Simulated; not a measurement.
# Collinear magnetic orders of VS2

Wanted: the moments of VS2 and the energy of each order that was tried.

Main program and level: unnamed code; PBEsol with U = 1.92 eV on V d; plane-wave spin-polarised DFT, collinear, default PAW files, self-consistent single point.

### 1. Set-up

It takes space group R-3m (No. 166, trigonal). Conventional cell: a = 3.269 Å, b = 3.269 Å, c = 18.424 Å, α = 90.00°, β = 90.00°, γ = 120.00°. Nearest to V lie 6 S at 2.36 Å. Nearest to S lie 3 V at 2.36 Å. Farther neighbours and most contacts between anions are not listed.

### 2. Run 1 (ferro +)

A self-consistent run from these starting moments shows which magnetic state they lead to.

All moments start parallel, the simplest order.

File input.yaml:

```yaml
crystal:
  lattice:
    - [1.6342749416, 0.9435490774, 6.1413421183]
    - [-1.6342749416, 0.9435490774, 6.1413421183]
    - [0.0, -1.8870981549, 6.1413421183]
  atoms:
    - { symbol: V, position: [0.0, 0.0, 0.0], spin: 2.0 }
    - { symbol: S, position: [0.74390663, 0.74390663, 0.74390663] }
    - { symbol: S, position: [0.25609337, 0.25609337, 0.25609337] }
magnetization:
  spin_polarized: true
kpoints:
  mp_grid: { grid: [8, 8, 8] }
hamiltonian:
  xc: pbesol
  hubbard: { sites: [{ species: V, l: d, u_eff: 1.92 }] }
scf:
  occupations: { method: fermi_dirac, width: 0.1 }
checkpoint:
  write: ground.run
  compress: false
  write_wavefunctions: false
  write_every: 100000
```

The run is started by

```bash
$ dft run input.yaml --threads 2 --pin off --max-ram 5120MiB --backend cpu --events-out ev --progress --plain --runs-dir out
```

Numbers of over 12 decimals in the logs are rounded to 6 here.

What it wrote:

```text
basis.fft_grid_basis auto: the FFT boxes are laid along the combinations [[1, 0, -1], [0, 1, -1], [0, 0, 1]] of the cell's own vectors, 3.269, 3.269 and 6.425 Å long. The dense box has 24×24×45 points. Along the cell's own vectors, as sized, it would have 45×45×45, 3.52 times as many. Of the 12 symmetry operations that the crystal satisfies within crystal.symmetry.tolerance (time reversal apart; of a slab, those that [...]
V: projections on atomic orbitals take those of the free atom [Ne] 3s2 3p6 3d3 4s2, of charge +0.00 (hamiltonian.pseudopotentials.projection_atoms); the dataset's partial waves leave at most 5.8e-7 of an orbital's norm unspanned inside its sphere
S: projections on atomic orbitals take those of the free atom [Ne] 3s2 3p4, of charge +0.00 (hamiltonian.pseudopotentials.projection_atoms); the dataset's partial waves leave at most 1.6e-7 of an orbital's norm unspanned inside its sphere
Engine: dft, aarch64-unknown-linux-gnu
Pseudopotentials: kind: paw
Pseudopotential: V, paw, valence charge 13, recommended cutoff 420 eV (normal), V.paw
Pseudopotential: S, paw, valence charge 6, recommended cutoff 420 eV (normal), S.paw
Functional definition: PBEsol
  exchange = pbesol_x
  correlation = pbesol_c
Crystal: 3 atoms, lattice volume = 56.820 Å³
Basis set: ecut = 420 eV, 1113 PW (Γ), FFT grids on a1−a3, a2−a3, a3
Bands: 18, of which v1, the nominal top of the filled ones, is band 13 counted from 1 (12 counted from 0)
Symmetry: 12 space group operations
Space group: R-3m (ITA 166), of the structure as read, at distance tolerance 3.8e-5 Å
Magnetic group: BNS 166.97 (UNI 1327), of the structure as read, at distance tolerance 3.8e-5 Å
k-points: 65 of 512
Non-local potential: V, projectors of the file, l = 0: 3, l = 1: 2, l = 2: 3, l = 3: 1
Non-local potential: S, projectors of the file, l = 0: 2, l = 1: 2, l = 2: 2
PAW form: soft (Blöchl's): semilocal exchange-correlation on the pseudo side does not see the compensation charge
PAW frozen core: V, regenerated for the run's functional, and the local potential with it (the file was generated under x = pbe(κ = 0.804, μ = 0.219515), c = pbe(β = 0.066725))
PAW frozen core: S, regenerated for the run's functional, and the local potential with it (the file was generated under x = pbe(κ = 0.804, μ = 0.219515), c = pbe(β = 0.066725))
PAW one-centre angular grid: V, 590 points (default); XC on 64 Gauss nodes
PAW one-centre angular grid: S, 110 points (default); XC on 64 Gauss nodes
Initial density: superposition of atomic densities (chi_scale 0.1, normalization cell, long waves kept (reshape's long-wave potential 0.06 eV rms))
Starting moments: Σ|m| = 2 μB on 1 of 3 sites
Initial wavefunctions: pseudopotential atomic-orbital guess
Functional: x = pbesol(κ = 0.804, μ = 0.123457), c = pbesol(β = 0.046)
SCF iter   1: F=—  HF=-4656.094924 eV  |F-HF|=—  |Δ(HF+E_count)|=         —  Δρ=3.51e-2 (↑3.51e-2 ↓3.32e-2)  dr2=2.88e0  dr2_m=4.00e-1  M=1.101 μB ∫|m|=1.888 μB  β_m=0.30  ethr=3.10e-3  ⟨swp⟩=5.1  Hψ=11625  notcnv=0
preconditioner: auto → Kerker (q_TF=auto, 2.379 Å⁻¹)  [metal: Δε(μ)=0.090 eV  Ē_g=8.319 eV  σ=0.100 eV  W_gap=0.22  n_scr=16 (ndim 8)  ℏωp=20.3 eV  f_vac=0.013  D(μ)=1.31/eV (n_scr^D=2)]
spin=Collinear: Kerker preconditioning applied to the charge; magnetization (m = ρ↑ − ρ↓) channel mixes plain (no charge-response kernel on spin).
SCF iter   2: F=—  HF=-4655.994941 eV  |F-HF|=—  |Δ(HF+E_count)|=   1.00e-1  Δρ=2.73e-2 (↑2.73e-2 ↓2.50e-2)  dr2=1.82e0  dr2_m=2.33e-1  M=1.079 μB ∫|m|=1.857 μB  β_m=0.30  ethr=3.10e-3  ⟨swp⟩=1.5  Hψ=3689  notcnv=0
SCF iter   3: F=—  HF=-4655.645772 eV  |F-HF|=—  |Δ(HF+E_count)|=   3.49e-1  Δρ=1.74e-2 (↑1.74e-2 ↓1.64e-2)  dr2=1.21e-1  dr2_m=1.31e-1  M=1.061 μB ∫|m|=1.833 μB  β_m=0.30  ethr=3.10e-3  ⟨swp⟩=3.4  Hψ=4451  notcnv=0
SCF iter   4: F=—  HF=-4655.679553 eV  |F-HF|=—  |Δ(HF+E_count)|=   3.38e-2  Δρ=1.32e-2 (↑1.02e-2 ↓1.32e-2)  dr2=9.25e-2  dr2_m=6.56e-2  M=1.065 μB ∫|m|=1.844 μB  β_m=1.00  ethr=4.84e-4  ⟨swp⟩=1.6  Hψ=3603  notcnv=0
SCF iter   5: F=—  HF=-4655.709435 eV  |F-HF|=—  |Δ(HF+E_count)|=   2.99e-2  Δρ=3.23e-3 (↑3.23e-3 ↓2.93e-3)  dr2=2.59e-2  dr2_m=1.04e-3  M=1.053 μB ∫|m|=1.857 μB  β_m=0.30  ethr=3.70e-4  ⟨swp⟩=2.7  Hψ=4031  notcnv=0
SCF iter   6: F=—  HF=-4655.713180 eV  |F-HF|=—  |Δ(HF+E_count)|=   3.74e-3  Δρ=2.38e-3 (↑2.38e-3 ↓1.86e-3)  dr2=4.33e-3  dr2_m=1.23e-3  M=1.053 μB ∫|m|=1.838 μB  β_m=0.30  ethr=1.04e-4  ⟨swp⟩=2.4  Hψ=3361  notcnv=0
Mixer restart at iter 6: flushing history
spin-set hold released at iteration 6 (site moments contracting): the magnetisation degrees of freedom join the quasi-Newton model from the next iteration; the mixer history was flushed
SCF iter   7: F=—  HF=-4655.717945 eV  |F-HF|=—  |Δ(HF+E_count)|=   4.76e-3  Δρ=2.05e-3 (↑2.05e-3 ↓1.79e-3)  dr2=3.21e-3  dr2_m=1.22e-3  M=1.053 μB ∫|m|=1.824 μB  β_m=0.64  ethr=1.73e-5  ⟨swp⟩=1.0  Hψ=2353  notcnv=0
SCF iter   8: F=—  HF=-4655.727951 eV  |F-HF|=—  |Δ(HF+E_count)|=   1.00e-2  Δρ=2.27e-3 (↑2.27e-3 ↓5.45e-4)  dr2=2.53e-3  dr2_m=9.49e-4  M=1.048 μB ∫|m|=1.755 μB  β_m=0.82  ethr=1.29e-5  ⟨swp⟩=2.3  Hψ=4250  notcnv=0
SCF iter   9: F=—  HF=-4655.728454 eV  |F-HF|=—  |Δ(HF+E_count)|=   5.03e-4  Δρ=1.00e-3 (↑6.09e-4 ↓1.00e-3)  dr2=2.02e-3  dr2_m=9.23e-5  M=1.051 μB ∫|m|=1.750 μB  β_m=0.82  ethr=1.01e-5  ⟨swp⟩=2.9  Hψ=4038  notcnv=0
[...]
SCF iter  15: F=—  HF=-4655.729505 eV  |F-HF|=—  |Δ(HF+E_count)|=   8.33e-6  Δρ=4.54e-5 (↑4.54e-5 ↓9.45e-6)  dr2=1.64e-6  dr2_m=2.40e-7  M=1.050 μB ∫|m|=1.706 μB  β_m=0.97  ethr=1.04e-8  ⟨swp⟩=2.4  Hψ=4290  notcnv=0
SCF iter  16: F=—  HF=-4655.729506 eV  |F-HF|=—  |Δ(HF+E_count)|=   1.87e-6  Δρ=1.67e-5 (↑1.67e-5 ↓5.49e-6)  dr2=2.42e-7  dr2_m=2.38e-8  M=1.050 μB ∫|m|=1.707 μB  β_m=0.97  ethr=6.57e-9  ⟨swp⟩=2.0  Hψ=4069  notcnv=0
SCF iter  17: F=-4655.729507 eV  HF=-4655.729507 eV  |F-HF|=3.92e-9  |Δ(HF+E_count)|=   3.08e-7  Δρ=4.02e-6 (↑4.02e-6 ↓1.01e-6)  dr2=5.07e-9  dr2_m=2.13e-9  M=1.050 μB ∫|m|=1.707 μB  ethr=4.00e-10  ⟨swp⟩=3.0  Hψ=5704  notcnv=0
SCF 1 converged in 17 iterations: F = -4655.729507 eV  dr2 = 5.07e-9
  greatest PAW one-centre occupation: 1.000 electrons in one spin orbital (limit 2), on the V atom at site 0 (counted from 0), in its partial waves of l = 0
Initial density: read from a saved state, or passed on in memory by an earlier SCF of this step, an earlier step, the calling program or the single point that the run made first
Starting moments: Σ|m| = 2 μB on 1 of 3 sites; this step starts from the density that it was given
SCF iter   1: F=—  HF=-4655.460029 eV  |F-HF|=—  |Δ(HF+E_count)|=         —  Δρ=2.20e-2 (↑2.20e-2 ↓7.14e-4)  dr2=2.14e-1  dr2_m=6.39e-2  M=1.003 μB ∫|m|=1.447 μB  ethr=4.00e-6  ⟨swp⟩=1.0  Hψ=17956  notcnv=0
preconditioner: auto → Kerker (q_TF=auto, 2.379 Å⁻¹)  [metal: Δε(μ)=0.119 eV  Ē_g=8.274 eV  σ=0.100 eV  W_gap=0.28  n_scr=16 (ndim 8)  ℏωp=20.3 eV  f_vac=0.035  D(μ)=0.29/eV (n_scr^D=0)]
spin=Collinear: Kerker preconditioning applied to the charge; magnetization (m = ρ↑ − ρ↓) channel mixes plain (no charge-response kernel on spin).
SCF iter   2: F=—  HF=-4655.729841 eV  |F-HF|=—  |Δ(HF+E_count)|=         —  Δρ=4.67e-3 (↑4.67e-3 ↓4.53e-3)  dr2=9.13e-2  dr2_m=3.12e-4  M=1.032 μB ∫|m|=1.563 μB  ethr=4.00e-6  ⟨swp⟩=1.0  Hψ=12486  notcnv=0
SCF iter   3: F=—  HF=-4655.729381 eV  |F-HF|=—  |Δ(HF+E_count)|=   4.60e-4  Δρ=1.25e-3 (↑1.25e-3 ↓5.13e-4)  dr2=2.44e-3  dr2_m=1.19e-4  M=1.048 μB ∫|m|=1.697 μB  ethr=4.00e-6  ⟨swp⟩=1.0  Hψ=7200  notcnv=0
SCF iter   4: F=—  HF=-4655.729456 eV  |F-HF|=—  |Δ(HF+E_count)|=   7.50e-5  Δρ=1.81e-4 (↑1.81e-4 ↓1.08e-4)  dr2=1.46e-5  dr2_m=6.82e-6  M=1.049 μB ∫|m|=1.698 μB  ethr=4.00e-6  ⟨swp⟩=1.0  Hψ=5296  notcnv=0
SCF iter   5: F=—  HF=-4655.729506 eV  |F-HF|=—  |Δ(HF+E_count)|=   5.03e-5  Δρ=2.13e-5 (↑1.54e-5 ↓2.13e-5)  dr2=2.73e-7  dr2_m=5.06e-8  M=1.050 μB ∫|m|=1.706 μB  ethr=5.85e-8  ⟨swp⟩=1.0  Hψ=6670  notcnv=0
SCF iter   6: F=-4655.729507 eV  HF=-4655.729507 eV  |F-HF|=2.91e-9  |Δ(HF+E_count)|=   3.72e-7  Δρ=2.00e-6 (↑2.00e-6 ↓1.84e-6)  dr2=3.82e-9  dr2_m=5.29e-10  M=1.050 μB ∫|m|=1.707 μB  ethr=4.00e-10  ⟨swp⟩=1.0  Hψ=6998  notcnv=0
SCF iter   7: F=-4655.729507 eV  HF=-4655.729507 eV  |F-HF|=2.84e-9  |Δ(HF+E_count)|=  3.91e-11  Δρ=1.99e-6 (↑1.99e-6 ↓1.84e-6)  dr2=3.77e-9  dr2_m=5.30e-10  M=1.050 μB ∫|m|=1.707 μB  ethr=1.53e-11  ⟨swp⟩=1.0  Hψ=8108  notcnv=0
SCF 2 converged in 7 iterations: F = -4655.729507 eV  dr2 = 3.77e-9
an SCF from another whole filling of 1 corrected shell (1 electron), with the run's symmetry operations kept, reached no lower state that the run goes on to. This is no proof of a minimum. Whole fillings of corrected shells: 1 of 1 tried, 0 with no close
SCF converged after 17 iterations
Magnetization: 1.0496 μB (13.0248 up, 11.9752 down)
Absolute magnetization: 1.7066 μB (∫|ρ↑−ρ↓|, with the PAW one-centre terms)
Spin contamination: 0.1326 ħ² per cell (⟨S²⟩ above its minimum at these occupations)
Per-site moments (μB) at R_I (Å): [(1.133005, 0.974956), (-0.126192, 0.974956), (-0.126192, 0.974956)]
Free energy (F): -4655.729507 eV
Harris-Foulkes:  -4655.729507 eV  (|F-HF|=3.92e-9)
Internal energy: -4655.702055 eV  (E = F + TS)
E sigma→0 (E₀):  -4655.715781 eV
Entropy (-TS):   -0.027452 eV (-9.151 meV/atom)
Fermi energy:    7.685375 eV
--- Per-component energies (eV) ---
  E_band       = -257.790276
  E_kinetic    = 547.658827
  E_local      = -2222.000042  (includes V_loc(G=0)·N_el)
  E_nonlocal   = 12.325518
  E_hartree    = 974.234194
  E_xc         = -321.268367
  E_vxc        = -338.948966  (∫ρ·V_xc dr)
  E_hubbard    = 1.953810  (on-site DFT+U / exact-exchange correction)
  E_vhub       = 0.321442  (the Hubbard potential's part of the band-sum identity)
  E_paw        = -2253.813498  (= ΣΔE_a)
  E_vpaw       = -205.613507  (= ΣTr[D̂ρ^β])
  E_aug_tail   = 0.000260  (compensation charges beyond the density's cutoff)
  E_ewald      = -1395.066334
  E_core_change = 0.273578  (= ΣΔE_core)
  E_smearing   = -0.027452  (= −TS)
  E_closure    = 0.000000  (closes the sum)
  Σ components = -4655.729507   (vs F -4655.729507, Δ=0.00e0)
Occupation matrices written to <dir>
```

The job ended after 21 s (2 threads of Arm Neoverse V2, shared host; peak memory 0.57 GiB).

Site moment by atom:

| atom | site moment (μB) |
| --- | --- |
| V1 | 1.13 |
| S2 | -0.13 |
| S3 | -0.13 |

The run ends ferromagnetic, with moments up to 1.13 μB.

### 3. Order 2, typed as antiferro q=(0,1/2,1/2) +−

Wavevectors q are in fractions of the reciprocal vectors of the first cell as typed.

Now an order with opposed moments, at the same cutoff and smearing.

To compare like with like, the orbital state of the lowest run so far is carried over.

This order needs a doubled cell of 6 atoms.

File input.yaml:

```yaml
crystal:
  lattice:
    - [1.6342749416, 0.9435490774, 6.1413421183]
    - [-3.2685498832, 1.8870981548, 12.2826842366]
    - [-1.6342749416, -0.9435490775, 12.2826842366]
  atoms:
    - { symbol: V, position: [0.0, 0.0, 0.0], spin: 2.0 }
    - { symbol: V, position: [0.0, 0.5, 0.0], spin: -2.0 }
    - { symbol: S, position: [0.74390663, 0.0, 0.74390663] }
    - { symbol: S, position: [0.74390663, 0.5, 0.74390663] }
    - { symbol: S, position: [0.25609337, 0.0, 0.25609337] }
    - { symbol: S, position: [0.25609337, 0.5, 0.25609337] }
magnetization:
  spin_polarized: true
kpoints:
  mp_grid: { grid: [8, 4, 8] }
hamiltonian:
  xc: pbesol
  hubbard:
    occupation_matrices:
      a0_more:
        matrix:
          - [0.6579, 0.0, 0.0, 0.0, 0.0]
          - [0.0, 0.5274, 0.0, 0.0, 0.0402]
          - [0.0, 0.0, 0.5274, 0.0402, 0.0]
          - [0.0, 0.0, 0.0402, 0.4316, 0.0]
          - [0.0, 0.0402, 0.0, 0.0, 0.4316]
      a0_less:
        matrix:
          - [0.1202, 0.0, 0.0, 0.0, 0.0]
          - [0.0, 0.2958, 0.0, 0.0, -0.103]
          - [0.0, 0.0, 0.2958, -0.103, 0.0]
          - [0.0, 0.0, -0.103, 0.224, 0.0]
          - [0.0, -0.103, 0.0, 0.0, 0.224]
    sites:
      - { site: 0, l: d, u_eff: 1.92, starting_ns: [{ spin: up, occupation_matrix: a0_more }, { spin: down, occupation_matrix: a0_less }] }
      - { site: 1, l: d, u_eff: 1.92, starting_ns: [{ spin: up, occupation_matrix: a0_less }, { spin: down, occupation_matrix: a0_more }] }
scf:
  occupations: { method: fermi_dirac, width: 0.1 }
  lower_state_search: "off"
checkpoint:
  write: ground.run
  compress: false
  write_wavefunctions: false
  write_every: 100000
```

What it wrote:

```text
[...]
Crystal: 6 atoms, lattice volume = 113.641 Å³
Basis set: ecut = 420 eV, 2211 PW (Γ), FFT grids on a1, a2−a3, −2a1+a3
Bands: 33, of which v1, the nominal top of the filled ones, is band 25 counted from 1 (24 counted from 0)
Symmetry: 4 space group operations
[...]
k-points: 86 of 256
[...]
Starting moments: Σ|m| = 4 μB on 2 of 6 sites
Starting magnetic order: antiferromagnet; a translation exchanges its spin sublattices: spin-degenerate at every k-point
[...]
SCF iter   1: F=—  HF=-9312.375098 eV  |F-HF|=—  |Δ(HF+E_count)|=         —  Δρ=3.55e-2 (↑3.55e-2 ↓3.55e-2)  dr2=6.79e0  dr2_m=8.52e-1  M=0.000 μB ∫|m|=3.169 μB  β_m=0.30  ethr=3.10e-3  ⟨swp⟩=6.4  Hψ=12210  notcnv=0
[...]
SCF iter  21: F=-9311.391155 eV  HF=-9311.391155 eV  |F-HF|=1.53e-9  |Δ(HF+E_count)|=   5.21e-8  Δρ=1.33e-6 (↑1.33e-6 ↓1.33e-6)  dr2=3.38e-9  dr2_m=1.22e-9  M=0.000 μB ∫|m|=2.705 μB  ethr=4.81e-11  ⟨swp⟩=1.0  Hψ=8307  notcnv=0
SCF 1 converged in 21 iterations: F = -9311.391155 eV  dr2 = 3.38e-9
[...]
SCF converged after 21 iterations
Magnetization: 0.0000 μB (25.0000 up, 25.0000 down)
Absolute magnetization: 2.7048 μB (∫|ρ↑−ρ↓|, with the PAW one-centre terms)
[...]
Per-site moments (μB) at R_I (Å): [(1.038340, 0.974956), (-1.038340, 0.974956), (0.032762, 0.974956), (-0.032762, 0.974956), (0.032762, 0.974956), (-0.032762, 0.974956)]
Free energy (F): -9311.391155 eV
[...]
Internal energy: -9311.295239 eV  (E = F + TS)
E sigma→0 (E₀):  -9311.343197 eV
Entropy (-TS):   -0.095915 eV (-15.986 meV/atom)
Fermi energy:    7.549326 eV
[...]
--- Specified on-site occupations, and those of the state reported ---
  electrons in the specified blocks: 7.4714 specified, 7.4843 found
  site 1 (l=d) ↓: largest change of an orbital's occupation 0.3559; electrons 2.5759 specified, 2.5087 found; spectral distance 0.2162
  site 0 (l=d) ↑: largest change of an orbital's occupation 0.3559; electrons 2.5759 specified, 2.5087 found; spectral distance 0.2162
[...]
Occupation matrices written to <dir>
```

It took 17 s on 2 threads; peak memory 0.76 GiB.

Site moment by atom:

| atom | site moment (μB) |
| --- | --- |
| V1 | 1.04 |
| V2 | -1.04 |
| S3 | 0.03 |
| S4 | -0.03 |
| S5 | 0.03 |
| S6 | -0.03 |

The run ends antiferromagnetic, with moments up to 1.04 μB, 11.3 meV an atom above the first run in free energy.

(Part 1 of 2 ends here.)

[Logs and program files are shortened in this print: banners, set-up blocks, solver, clock and traceback lines can be left out without a mark of their own.]

[Logs are printed without paths, hosts, clocks, repeated set-up lines and the standing remarks that a program may print on its own settings, such as how far it seeks lower states.]

[Hosts, paths, dates, database ids (printed as entryN), source tags and the programs' standing remarks are cut or masked in the printed files.]

[Where a cell is said to come from a database of computed structures, the database is the Materials Project.]
